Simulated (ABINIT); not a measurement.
## How the form of the self-energy moves the gap of GaN (P6_3mc)

Wanted: the gap of GaN (P6_3mc) under several approximations, with cost.

Program: ABINIT 10.8.3. Level of theory: PBE and many-body steps on it, plane waves. Results are calculated unless marked as measured.

The database entry behind the starting cell differs from later determinations by our own check (about 0.3 % short, ideal inner coordinate), so it need not match the best structure at ambient conditions.

### 1. The starting structure

Symmetry: P6_3mc, No. 186, hexagonal system. The conventional cell has a = 3.180 Å, b = 3.180 Å, c = 5.166 Å, α = 90.00°, β = 90.00°, γ = 120.00°. Nearest to Ga lie 4 N at 1.94 to 1.95 Å. Nearest to N lie 4 Ga at 1.94 to 1.95 Å. Farther neighbours and most contacts between anions are not listed.

The cell and positions come from the Crystallography Open Database and are kept as given unless a step says otherwise.

### 2. Empty states on the mesh, 6×6×4 mesh, 88 bands

This step: ABINIT 10.8.3; DFT, PBE, plane waves, norm-conserving pseudopotentials.

The sums over transitions need many empty states on a uniform mesh; this step solves for them.

Input file run.abi:

```
acell 3*1.0 Angstrom
rprim 
  3.179999999980 0.000000000005 0.000000000000
  -1.589999999994 2.753960784015 0.000000000000
  0.000000000000 0.000000000000 5.166000000000
ntypat 2
znucl 31 7
natom 4
typat 1 1 2 2
xred 
  0.333333333333 0.666666666667 0.000000000000
  0.666666666667 0.333333333333 0.500000000000
  0.333333333333 0.666666666667 0.375000000000
  0.666666666667 0.333333333333 0.875000000000
pp_dirpath "pseudos"
pseudos "Ga.upf, N.upf"
ecut 36
ngkpt 6 6 4
nshiftk 1
shiftk 0 0 0
kptopt 1
chksymbreak 0
irdden 1
istwfk *1
nband 88
prtvol 0
optdriver 6
gwr_task "HDIAGO"
paral_kgb 0
occopt 1
indata_prefix "in"
outdata_prefix "out"
tmpdata_prefix "tmp"
```

Launch:

```console
$ OMP_NUM_THREADS=1 mpirun -n 4 abinit run.abi > log
```

The log of the run:

```text
.Version 10.8.3 of ABINIT. v10.8.2 released Aug 2026.

 Symmetries : space group P6_3 m c (#186); Bravais hP (primitive hexag.)
[... echo of the input left out ...]
== DATASET  1 ==================================================================
-   mpi_nproc: 4, omp_nthreads: 1 (-1 if OMP is not activated)

--- !DatasetInfo
iteration_state: {dtset: 1, }
dimensions: {natom: 4, nkpt: 21, mband: 88, nsppol: 1, nspinor: 1, nspden: 1, mpw: 3168, }
cutoff_energies: {ecut:  36.0, pawecutdg:  -1.0, }
[...]
Direct band gap semiconductor
 Fundamental gap:     2.006 (eV)
   VBM:     5.475 (eV) at k: [ 0.0000E+00,  0.0000E+00,  0.0000E+00]
   CBM:     7.481 (eV) at k: [ 0.0000E+00,  0.0000E+00,  0.0000E+00]
 Direct gap:         2.006 (eV) at k: [ 0.0000E+00,  0.0000E+00,  0.0000E+00]

== END DATASET(S) ==============================================================
================================================================================

 -outvars: echo values of variables after computation  --------
           etotal      0.0000000000E+00
            nband          88
             nkpt          21
          spgroup         186
 [... the other variables as echoed above ...]

 Calculation completed.
```

Run time: 2.4 min. Hardware: 4 MPI ranks of Arm Neoverse V1, shared host; peak memory 2.4 GiB.

This step gave:

```yaml
gap: 2.006 eV
k_of_the_valence_top: 0, 0, 0
k_of_the_conduction_bottom: 0, 0, 0
least_direct_gap: 2.006 eV
k_points_computed: 21
lowest_point_of_the_top_converged_band_above_the_valence_top: 62.0490 eV
```

On this mesh the gap is 2.006 eV.

The density comes from a self-consistent run that is not shown.

### 3. Screening, 6×6×4 mesh, 80 bands, screening to 152.4 eV

The RPA dielectric matrix is built and inverted for each q.

This step: RPA screening on PBE, plane waves, norm-conserving pseudopotentials.

Edit run.abi of step 2 so:

```diff
@@ -22,10 +22,11 @@
 chksymbreak 0
-irdden 1
 istwfk *1
-nband 88
-prtvol 0
-optdriver 6
-gwr_task "HDIAGO"
-paral_kgb 0
 occopt 1
+irdwfk 1
+optdriver 3
+nband 80
+ecuteps 5.6
+inclvkb 2
+awtr 1
+symchi 1
 indata_prefix "in"
```

The log of the run:

```text
.Version 10.8.3 of ABINIT. v10.8.2 released Aug 2026.

 Symmetries : space group P6_3 m c (#186); Bravais hP (primitive hexag.)
[... echo of the input left out ...]
== DATASET  1 ==================================================================
-   mpi_nproc: 4, omp_nthreads: 1 (-1 if OMP is not activated)

--- !DatasetInfo
iteration_state: {dtset: 1, }
dimensions: {natom: 4, nkpt: 21, mband: 80, nsppol: 1, nspinor: 1, nspden: 1, mpw: 3168, }
cutoff_energies: {ecut:  36.0, pawecutdg:  -1.0, }
electrons: {nelect:   3.60000000E+01, charge:   0.00000000E+00, occopt:   1.00000000E+00, tsmear:   1.00000000E-02, }

 SCREENING: Calculation of the susceptibility and dielectric matrices

 Based on a program developped by R.W. Godby, V. Olevano, G. Onida, and L. Reining.
 Incorporated in ABINIT by V. Olevano, G.-M. Rignanese, and M. Torrent.
.Using double precision arithmetic ; gwpc =  8

[... cell and pseudopotentials left out ...]
--------------------------------------------------------------------------------

 ==== K-mesh for the wavefunctions ====
 Number of points in the irreducible wedge :    21
[... list of points left out ...]
 Together with 12 symmetry operations and time-reversal symmetry
 yields   144 points in the full Brillouin Zone.

 ==== Q-mesh for the screening function ====
 Number of points in the irreducible wedge :    21
[... list of points left out ...]
 Together with 12 symmetry operations and time-reversal symmetry
 yields   144 points in the full Brillouin Zone.

 setmesh: FFT mesh size selected  =    20x   20x   40
          total number of points  =        16000

 vcoul_init : cutoff-mode = AUXILIARY_FUNCTION
 q-points for optical limit:   1
     1)      0.000010    0.000020    0.000030

- screening: taking advantage of time-reversal symmetry
- Maximum band index for partially occupied states nbvw = 18
- Remaining bands to be divided among processors   nbcw = 62
- Number of bands treated by each node ~15

 Number of electrons calculated from density =   36.0000; Expected =   36.0000
 average of density, n =  0.117914
 r_s =    1.2651
 omega_plasma =   33.1237 [eV]

 calculating chi0 at frequencies [eV] :
  1    0.000000E+00    0.000000E+00
  2    0.000000E+00    3.312371E+01

--------------------------------------------------------------------------------
  q-point number  1        q = ( 0.000000, 0.000000, 0.000000) [r.l.u.]
--------------------------------------------------------------------------------
[... chi0 elements left out ...]
 For q-point:  0.000010 0.000020 0.000030
  dielectric constant =   5.7735
  dielectric constant without local fields =   6.2146

  Average fulfillment of the sum rule on Im[epsilon] for q-point    1 :     48.13  [%]
[... wings left out ...]
  q-point number  2        q = ( 0.166667, 0.000000, 0.000000) [r.l.u.]
--------------------------------------------------------------------------------
[... chi0 elements left out ...]
  Average fulfillment of the sum rule on Im[epsilon] for q-point    2 :     62.44  [%]

 [... 19 further q-points ...]
```

Wall time 2.3 min (4 MPI ranks); peak memory 1.2 GiB; 9.4 min of CPU time.

Numbers from this step:

```yaml
eps_infinity_with_local_fields_on_this_mesh_along_the_program_s_q_direction: 5.774
the_same_without_local_fields: 6.215
plasma_frequency: 33.12 eV
plane_waves_in_the_screening_matrix: 197
```

Local fields lower ε∞ by 7 %.

### 4. G0W0, Godby-Needs plasmon pole

The self-energy is evaluated for the states that the input lists, and the levels follow from it, in one-shot runs by the linearised quasiparticle equation.

This step: G0W0 on PBE, plane waves, norm-conserving pseudopotentials.

Edit run.abi of step 3 so:

```diff
@@ -25,8 +25,15 @@
 irdwfk 1
-optdriver 3
+optdriver 4
 nband 80
+gwcalctyp 0
+ecutsigx 36
+symsigma 1
+nkptgw 1
+kptgw 
+  0.0000000000 0.0000000000 0.0000000000
+bdgw 
+  17 20
 ecuteps 5.6
-inclvkb 2
-awtr 1
-symchi 1
+irdscr 1
+ppmodel 1
 indata_prefix "in"
```

The log of the run:

```text
.Version 10.8.3 of ABINIT. v10.8.2 released Aug 2026.

 Symmetries : space group P6_3 m c (#186); Bravais hP (primitive hexag.)
[... echo of the input left out ...]
== DATASET  1 ==================================================================
-   mpi_nproc: 4, omp_nthreads: 1 (-1 if OMP is not activated)

--- !DatasetInfo
iteration_state: {dtset: 1, }
dimensions: {natom: 4, nkpt: 21, mband: 80, nsppol: 1, nspinor: 1, nspden: 1, mpw: 3168, }
cutoff_energies: {ecut:  36.0, pawecutdg:  -1.0, }
electrons: {nelect:   3.60000000E+01, charge:   0.00000000E+00, occopt:   1.00000000E+00, tsmear:   1.00000000E-02, }

 SIGMA: Calculation of the GW corrections

 Based on a program developped by R.W. Godby, V. Olevano, G. Onida, and L. Reining.
 Incorporated in ABINIT by V. Olevano, G.-M. Rignanese, and M. Torrent.
.Using double precision arithmetic ; gwpc =  8

[... cell and pseudopotentials left out ...]
--------------------------------------------------------------------------------

 ==== K-mesh for the wavefunctions ====
 Number of points in the irreducible wedge :    21
[... list of points left out ...]
 Together with 12 symmetry operations and time-reversal symmetry
 yields   144 points in the full Brillouin Zone.

 ==== Q-mesh for screening function ====
 Number of points in the irreducible wedge :    21
[... list of points left out ...]
 Together with 12 symmetry operations and time-reversal symmetry
 yields   144 points in the full Brillouin Zone.

 vcoul_init : cutoff-mode = AUXILIARY_FUNCTION
 q-points for optical limit:   1
     1)      0.000010    0.000020    0.000030
 setmesh: FFT mesh size selected  =    30x   30x   54
          total number of points  =        48600

 Number of electrons calculated from density =   36.0000; Expected =   36.0000
 average of density, n =  0.117914
 r_s =    1.2651
 omega_plasma =   33.1237 [eV]

 === KS Band Gaps ===
  >>>> For spin  1
   Minimum direct gap =   2.0056 [eV], located at k-point      :   0.0000  0.0000  0.0000
   Fundamental gap    =   2.0056 [eV], Top of valence bands at :   0.0000  0.0000  0.0000
                                       Bottom of conduction at :   0.0000  0.0000  0.0000
 SIGMA fundamental parameters:
 PLASMON POLE MODEL  1
 number of plane-waves for SigmaX                 3153
 number of plane-waves for SigmaC and W            197
 number of plane-waves for wavefunctions          3153
 number of bands                                    80
 number of independent spin polarizations            1
 number of spinorial components                      1
 number of k-points in IBZ                          21
 number of q-points in IBZ                          21
 number of symmetry operations                      12
 number of k-points in BZ                          144
 number of q-points in BZ                          144
 number of frequencies for dSigma/dE                 9
 frequency step for dSigma/dE [eV]                0.25
 number of omega for Sigma on real axis              0
 max omega for Sigma on real axis  [eV]           0.00
 zcut for avoiding poles [eV]                     0.10

 EPSILON^-1 parameters (SCR file):
 dimension of the eps^-1 matrix on file            197
 dimension of the eps^-1 matrix used               197
 number of plane-waves for wavefunctions          3153
 number of bands                                    80
 number of q-points in IBZ                          21
 number of frequencies                               2
 number of real frequencies                          1
 number of imag frequencies                          1

 matrix elements of self-energy operator (all in [eV])

 Perturbative Calculation

--- !SelfEnergy_ee
iteration_state: {dtset: 1, }
kpoint     : [   0.000,    0.000,    0.000, ]
spin       : 1
KS_gap     :    2.006
QP_gap     :    2.300
Delta_QP_KS:    0.295
data: !SigmaeeData |
     Band     E0 <VxcDFT>   SigX SigC(E0)      Z dSigC/dE  Sig(E)    E-E0       E
       17   5.475 -18.404 -21.332   3.237   0.798  -0.253 -18.158   0.246   5.721
       18   5.475 -18.404 -21.332   3.237   0.798  -0.253 -18.158   0.246   5.721
       19   7.481 -13.955 -10.011  -3.286   0.822  -0.216 -13.414   0.541   8.022
       20   9.813 -13.421  -8.681  -3.985   0.832  -0.203 -12.793   0.628  10.441

== END DATASET(S) ==============================================================
================================================================================

 -outvars: echo values of variables after computation  --------
           etotal      0.0000000000E+00
            nband          80
             nkpt          21
          spgroup         186
 [... the other variables as echoed above ...]

 Calculation completed.
```

Run time: 6.3 s. Hardware: 4 MPI ranks; peak memory 0.97 GiB.

This step gave:

```
G0W0 gap on the points computed              : 2.301 eV
starting gap on the mesh                     : 2.006 eV
k of the valence top                         : 0, 0, 0
k of the conduction bottom                   : 0, 0, 0
Z at the valence top                         : 0.798
Z at the conduction bottom                   : 0.822
least direct G0W0 gap on the computed points : 2.301 eV
```

The gap on the mesh goes from 2.01 eV to 2.30 eV, a correction of +0.30 eV.

### 5. G0W0, Hybertsen-Louie plasmon pole

Edit run.abi of step 4 so:

```diff
@@ -37,3 +37,3 @@
 irdscr 1
-ppmodel 1
+ppmodel 2
 indata_prefix "in"
```

The log of the run:

```text
.Version 10.8.3 of ABINIT. v10.8.2 released Aug 2026.

 Symmetries : space group P6_3 m c (#186); Bravais hP (primitive hexag.)
[... echo of the input left out ...]
== DATASET  1 ==================================================================
-   mpi_nproc: 4, omp_nthreads: 1 (-1 if OMP is not activated)

--- !DatasetInfo
iteration_state: {dtset: 1, }
dimensions: {natom: 4, nkpt: 21, mband: 80, nsppol: 1, nspinor: 1, nspden: 1, mpw: 3168, }
cutoff_energies: {ecut:  36.0, pawecutdg:  -1.0, }
electrons: {nelect:   3.60000000E+01, charge:   0.00000000E+00, occopt:   1.00000000E+00, tsmear:   1.00000000E-02, }

 SIGMA: Calculation of the GW corrections

 Based on a program developped by R.W. Godby, V. Olevano, G. Onida, and L. Reining.
 Incorporated in ABINIT by V. Olevano, G.-M. Rignanese, and M. Torrent.
.Using double precision arithmetic ; gwpc =  8

[... cell and pseudopotentials left out ...]
--------------------------------------------------------------------------------

 ==== K-mesh for the wavefunctions ====
 Number of points in the irreducible wedge :    21
[... list of points left out ...]
 Together with 12 symmetry operations and time-reversal symmetry
 yields   144 points in the full Brillouin Zone.

 ==== Q-mesh for screening function ====
 Number of points in the irreducible wedge :    21
[... list of points left out ...]
 Together with 12 symmetry operations and time-reversal symmetry
 yields   144 points in the full Brillouin Zone.

 vcoul_init : cutoff-mode = AUXILIARY_FUNCTION
 q-points for optical limit:   1
     1)      0.000010    0.000020    0.000030
 setmesh: FFT mesh size selected  =    30x   30x   54
          total number of points  =        48600

 Number of electrons calculated from density =   36.0000; Expected =   36.0000
[...]
number of k-points in IBZ                          21
 number of q-points in IBZ                          21
 number of symmetry operations                      12
 number of k-points in BZ                          144
 number of q-points in BZ                          144
 number of frequencies for dSigma/dE                 9
 frequency step for dSigma/dE [eV]                0.25
 number of omega for Sigma on real axis              0
 max omega for Sigma on real axis  [eV]           0.00
 zcut for avoiding poles [eV]                     0.10

 EPSILON^-1 parameters (SCR file):
 dimension of the eps^-1 matrix on file            197
 dimension of the eps^-1 matrix used               197
 number of plane-waves for wavefunctions          3153
 number of bands                                    80
 number of q-points in IBZ                          21
 number of frequencies                               2
 number of real frequencies                          1
 number of imag frequencies                          1

 matrix elements of self-energy operator (all in [eV])

 Perturbative Calculation

--- !SelfEnergy_ee
iteration_state: {dtset: 1, }
kpoint     : [   0.000,    0.000,    0.000, ]
spin       : 1
KS_gap     :    2.006
QP_gap     :    2.347
Delta_QP_KS:    0.342
data: !SigmaeeData |
     Band     E0 <VxcDFT>   SigX SigC(E0)      Z dSigC/dE  Sig(E)    E-E0       E
       17   5.475 -18.404 -21.332   2.890   0.864  -0.158 -18.437  -0.034   5.442
       18   5.475 -18.404 -21.332   2.890   0.864  -0.158 -18.437  -0.034   5.442
       19   7.481 -13.955 -10.011  -3.591   0.873  -0.145 -13.647   0.308   7.789
       20   9.813 -13.421  -8.681  -4.231   0.875  -0.143 -12.976   0.446  10.258

== END DATASET(S) ==============================================================
================================================================================

 -outvars: echo values of variables after computation  --------
           etotal      0.0000000000E+00
            nband          80
             nkpt          21
          spgroup         186
 [... the other variables as echoed above ...]

 Calculation completed.
```

Wall time 6.3 s (4 MPI ranks); peak memory 0.95 GiB.

Numbers from this step:

```
G0W0 gap on the points computed              : 2.347 eV
starting gap on the mesh                     : 2.006 eV
k of the valence top                         : 0, 0, 0
k of the conduction bottom                   : 0, 0, 0
Z at the valence top                         : 0.864
Z at the conduction bottom                   : 0.873
least direct G0W0 gap on the computed points : 2.347 eV
```

Against G0W0 in ABINIT (6×6×4 mesh, 80 bands, screening to 152.4 eV, Godby-Needs plasmon pole), the gap moves by +0.046 eV.

### 6. G0W0, von der Linden-Horsch plasmon pole

Edit run.abi of step 5 so:

```diff
@@ -37,3 +37,3 @@
 irdscr 1
-ppmodel 2
+ppmodel 3
 indata_prefix "in"
```

The log of the run:

```text
.Version 10.8.3 of ABINIT. v10.8.2 released Aug 2026.

 Symmetries : space group P6_3 m c (#186); Bravais hP (primitive hexag.)
[... echo of the input left out ...]
== DATASET  1 ==================================================================
-   mpi_nproc: 4, omp_nthreads: 1 (-1 if OMP is not activated)

--- !DatasetInfo
iteration_state: {dtset: 1, }
dimensions: {natom: 4, nkpt: 21, mband: 80, nsppol: 1, nspinor: 1, nspden: 1, mpw: 3168, }
cutoff_energies: {ecut:  36.0, pawecutdg:  -1.0, }
[...]
18   5.475 -18.404 -21.332   3.007   0.852  -0.174 -18.337   0.067   5.542
       19   7.481 -13.955 -10.011  -3.617   0.874  -0.144 -13.669   0.286   7.767
       20   9.813 -13.421  -8.681  -4.313   0.882  -0.134 -13.044   0.377  10.190

== END DATASET(S) ==============================================================
================================================================================

 -outvars: echo values of variables after computation  --------
           etotal      0.0000000000E+00
            nband          80
             nkpt          21
          spgroup         186
 [... the other variables as echoed above ...]

 Calculation completed.
```

Wall time 5 s (4 MPI ranks); peak memory 0.83 GiB.

This step gave:

- G0W0 gap on the points computed: 2.225 eV
- starting gap on the mesh: 2.006 eV
- k of the valence top: 0, 0, 0
- k of the conduction bottom: 0, 0, 0
- least direct G0W0 gap on the computed points: 2.225 eV

Against G0W0 in ABINIT (6×6×4 mesh, 80 bands, screening to 152.4 eV, Godby-Needs plasmon pole), the gap moves by −0.076 eV.

### 7. G0W0, Engel-Farid plasmon pole

Edit run.abi of step 6 so:

```diff
@@ -37,3 +37,3 @@
 irdscr 1
-ppmodel 3
+ppmodel 4
 indata_prefix "in"
```

The log of the run:

```text
.Version 10.8.3 of ABINIT. v10.8.2 released Aug 2026.

 Symmetries : space group P6_3 m c (#186); Bravais hP (primitive hexag.)
[... echo of the input left out ...]
== DATASET  1 ==================================================================
-   mpi_nproc: 4, omp_nthreads: 1 (-1 if OMP is not activated)

--- !DatasetInfo
iteration_state: {dtset: 1, }
dimensions: {natom: 4, nkpt: 21, mband: 80, nsppol: 1, nspinor: 1, nspden: 1, mpw: 3168, }
cutoff_energies: {ecut:  36.0, pawecutdg:  -1.0, }
[...]
18   5.475 -18.404 -21.332   3.109   0.818  -0.223 -18.256   0.148   5.623
       19   7.481 -13.955 -10.011  -3.480   0.842  -0.187 -13.564   0.391   7.872
       20   9.813 -13.421  -8.681  -4.158   0.849  -0.178 -12.926   0.495  10.308

== END DATASET(S) ==============================================================
================================================================================

 -outvars: echo values of variables after computation  --------
           etotal      0.0000000000E+00
            nband          80
             nkpt          21
          spgroup         186
 [... the other variables as echoed above ...]

 Calculation completed.
```

The job ended after 5 s (4 MPI ranks; peak memory 0.83 GiB; 20 s of CPU time).

This step gave:

* G0W0 gap on the points computed: 2.249 eV
* starting gap on the mesh: 2.006 eV
* k of the valence top: 0, 0, 0
* k of the conduction bottom: 0, 0, 0
* least direct G0W0 gap on the computed points: 2.249 eV

Against G0W0 in ABINIT (6×6×4 mesh, 80 bands, screening to 152.4 eV, Godby-Needs plasmon pole), the gap moves by −0.052 eV.

[end of part 1 of 2]

[Paths, hosts, dates, memory and timing lines, banners, echoed tables and standing remarks are left out of the program output.]

[Logs are printed without paths, hosts, clocks, repeated set-up lines and the standing remarks that a program may print on its own settings, such as how far it seeks lower states.]

[Runs of the session that timed out or met a known fault of the program may be left out.]

[Hosts, paths, dates, database ids (printed as entryN), source tags and the programs' standing remarks are cut or masked in the printed files.]

[G0W0 gaps are taken among the corrected bands and points alone; a level outside them can change the order at an edge.]

[Where the unnamed code stands beside ABINIT at settings called matched, ABINIT's density can come from a denser mesh and the files from another edition; pairs whose starting gaps differed by over 0.03 eV were left out, so agreement reads better than it is.]
